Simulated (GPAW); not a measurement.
Consider TiAg (P4/mmm).

```xyz
2
Lattice="2.9020 0.0000 0.0000 0.0000 2.9020 0.0000 0.0000 0.0000 4.0770" Properties=species:S:1:pos:R:3 pbc="T T T"
Ag    0.0000    0.0000    0.0000
Ti    1.4510    1.4510    2.0385
```

Absorber: atom 2, with 8 Ag at 2.89 Å and 4 Ti at 2.90 Å (cuboctahedral, site symmetry 4/mmm). Method: GPAW, PBE, excited-electron core hole (neutral cell), 16-atom cell with 7.1 Å between holes, 5×5×5 k points, dipole transitions, Gaussian full width 0.9 eV up to 4 eV, rising linearly to 3.5 eV at 25 eV.

Predict the near-edge structure at the Ti L₃ edge.

Main maxima up to 30 eV above the zero (height): 1.4 eV (6.76) and 23.7 eV (0.44). At an L edge the dipole rule selects empty d (and weakly s) states on the absorber, and the strong line at the onset measures the empty part of its d band. 2p–3d multiplets, which reshape such L edges, aren't in a one-electron spectrum. The total-energy difference is 455.62 eV. Two terms are added: -1.50 eV, since the hole is spin-paired here and a spin-polarised one costs that much less in the free atom (computed apart); −2.13 eV, a third of the tabulated L₂–L₃ splitting, since the scalar-relativistic hole is their mean. The photon energy is then 451.98 eV. The tabulated edge of the element is 453.8 eV. The functional leaves an error of a few eV in such absolute values.

The Ti L₃ spectrum (energy from the lowest empty level; intensity scaled to a mean of 1 over the first 20 eV; polarised curves are means over the symmetry-equivalent atoms):

| E (eV) | isotropic | ε ⊥ c | ε ∥ c |
| --- | --- | --- | --- |
| -2.0 | 0.00 | 0.00 | 0.00 |
| -1.4 | 0.00 | 0.00 | 0.00 |
| -0.8 | 0.12 | 0.11 | 0.14 |
| -0.2 | 1.75 | 1.57 | 2.10 |
| 0.4 | 4.18 | 3.60 | 5.35 |
| 1.0 | 5.57 | 5.46 | 5.79 |
| 1.6 | 6.34 | 6.60 | 5.84 |
| 2.2 | 2.60 | 2.76 | 2.28 |
| 2.8 | 0.97 | 1.07 | 0.76 |
| 3.4 | 0.86 | 0.91 | 0.78 |
| 4.0 | 0.90 | 0.95 | 0.81 |
| 4.6 | 0.60 | 0.61 | 0.59 |
| 5.2 | 0.50 | 0.48 | 0.54 |
| 5.8 | 0.54 | 0.50 | 0.63 |
| 6.4 | 0.53 | 0.51 | 0.56 |
| 7.0 | 0.43 | 0.44 | 0.41 |
| 7.6 | 0.43 | 0.46 | 0.37 |
| 8.2 | 0.47 | 0.50 | 0.40 |
| 8.8 | 0.50 | 0.52 | 0.47 |
| 9.4 | 0.54 | 0.55 | 0.53 |
| 10.0 | 0.54 | 0.55 | 0.52 |
| 10.6 | 0.52 | 0.52 | 0.51 |
| 11.2 | 0.51 | 0.50 | 0.51 |
| 11.8 | 0.50 | 0.50 | 0.50 |
| 12.4 | 0.48 | 0.48 | 0.48 |
| 13.0 | 0.45 | 0.45 | 0.45 |
| 13.6 | 0.42 | 0.42 | 0.42 |
| 14.2 | 0.40 | 0.40 | 0.40 |
| 14.8 | 0.37 | 0.37 | 0.37 |
| 15.4 | 0.34 | 0.34 | 0.34 |
| 16.0 | 0.35 | 0.35 | 0.35 |
| 16.6 | 0.39 | 0.39 | 0.38 |
| 17.2 | 0.41 | 0.42 | 0.41 |
| 17.8 | 0.41 | 0.41 | 0.40 |
| 18.4 | 0.37 | 0.36 | 0.37 |
| 19.0 | 0.31 | 0.31 | 0.32 |
| 19.6 | 0.27 | 0.27 | 0.28 |
| 20.2 | 0.25 | 0.25 | 0.26 |
| 20.8 | 0.27 | 0.27 | 0.27 |
| 21.4 | 0.31 | 0.31 | 0.31 |
| 22.0 | 0.36 | 0.36 | 0.36 |
| 22.6 | 0.41 | 0.41 | 0.41 |
| 23.2 | 0.44 | 0.44 | 0.44 |
| 23.8 | 0.44 | 0.44 | 0.44 |
| 24.4 | 0.43 | 0.43 | 0.44 |
| 25.0 | 0.42 | 0.41 | 0.42 |
| 25.6 | 0.39 | 0.39 | 0.40 |
| 26.2 | 0.36 | 0.36 | 0.37 |
| 26.8 | 0.33 | 0.33 | 0.34 |
| 27.4 | 0.31 | 0.31 | 0.31 |
| 28.0 | 0.29 | 0.29 | 0.29 |
| 28.6 | 0.28 | 0.28 | 0.28 |
| 29.2 | 0.28 | 0.28 | 0.28 |
| 29.8 | 0.29 | 0.29 | 0.29 |
| 30.4 | 0.31 | 0.31 | 0.31 |
| 31.0 | 0.32 | 0.32 | 0.33 |
| 31.6 | 0.33 | 0.33 | 0.33 |

One-electron theory leaves out the 2p–3d multiplets that shape measured L edges of 3d elements, and the L₂ edge isn't added. The structure is a published determination, not relaxed.

Run times and hardware (GPAW, PBE, TiAg, cutoff 430 eV), all on 4 MPI ranks of Intel Xeon 6975P-C (Granite Rapids), shared host:

| run | atoms | k-mesh | spectrum's k-mesh | empty bands | core hole | wall time |
| --- | --- | --- | --- | --- | --- | --- |
| SCF | 2 | 9×9×6 | – | – | – | 5.9 s |
| core-level spectrum | 16 | 4×4×4 | 5×5×5 | 206 | XCH | 9.8 min |

[Banner, clock and machine lines of the logs are left out without a mark of their own.]

[Logs are printed without paths, hosts, clocks, repeated set-up lines and the standing remarks that a program may print on its own settings, such as how far it seeks lower states.]

[Hosts, paths, dates, database ids (printed as entryN), source tags and the programs' standing remarks are cut or masked in the printed files.]

[Lists of maxima count a maximum above −3 eV only where it reaches 4 % of the highest in the window and stands out from its surroundings by 2 % of it (1.5 % where it reaches 55 %); shoulders and weaker maxima are passed over, and of the rest the first, up to two pre-edge ones and the few strongest are named.]
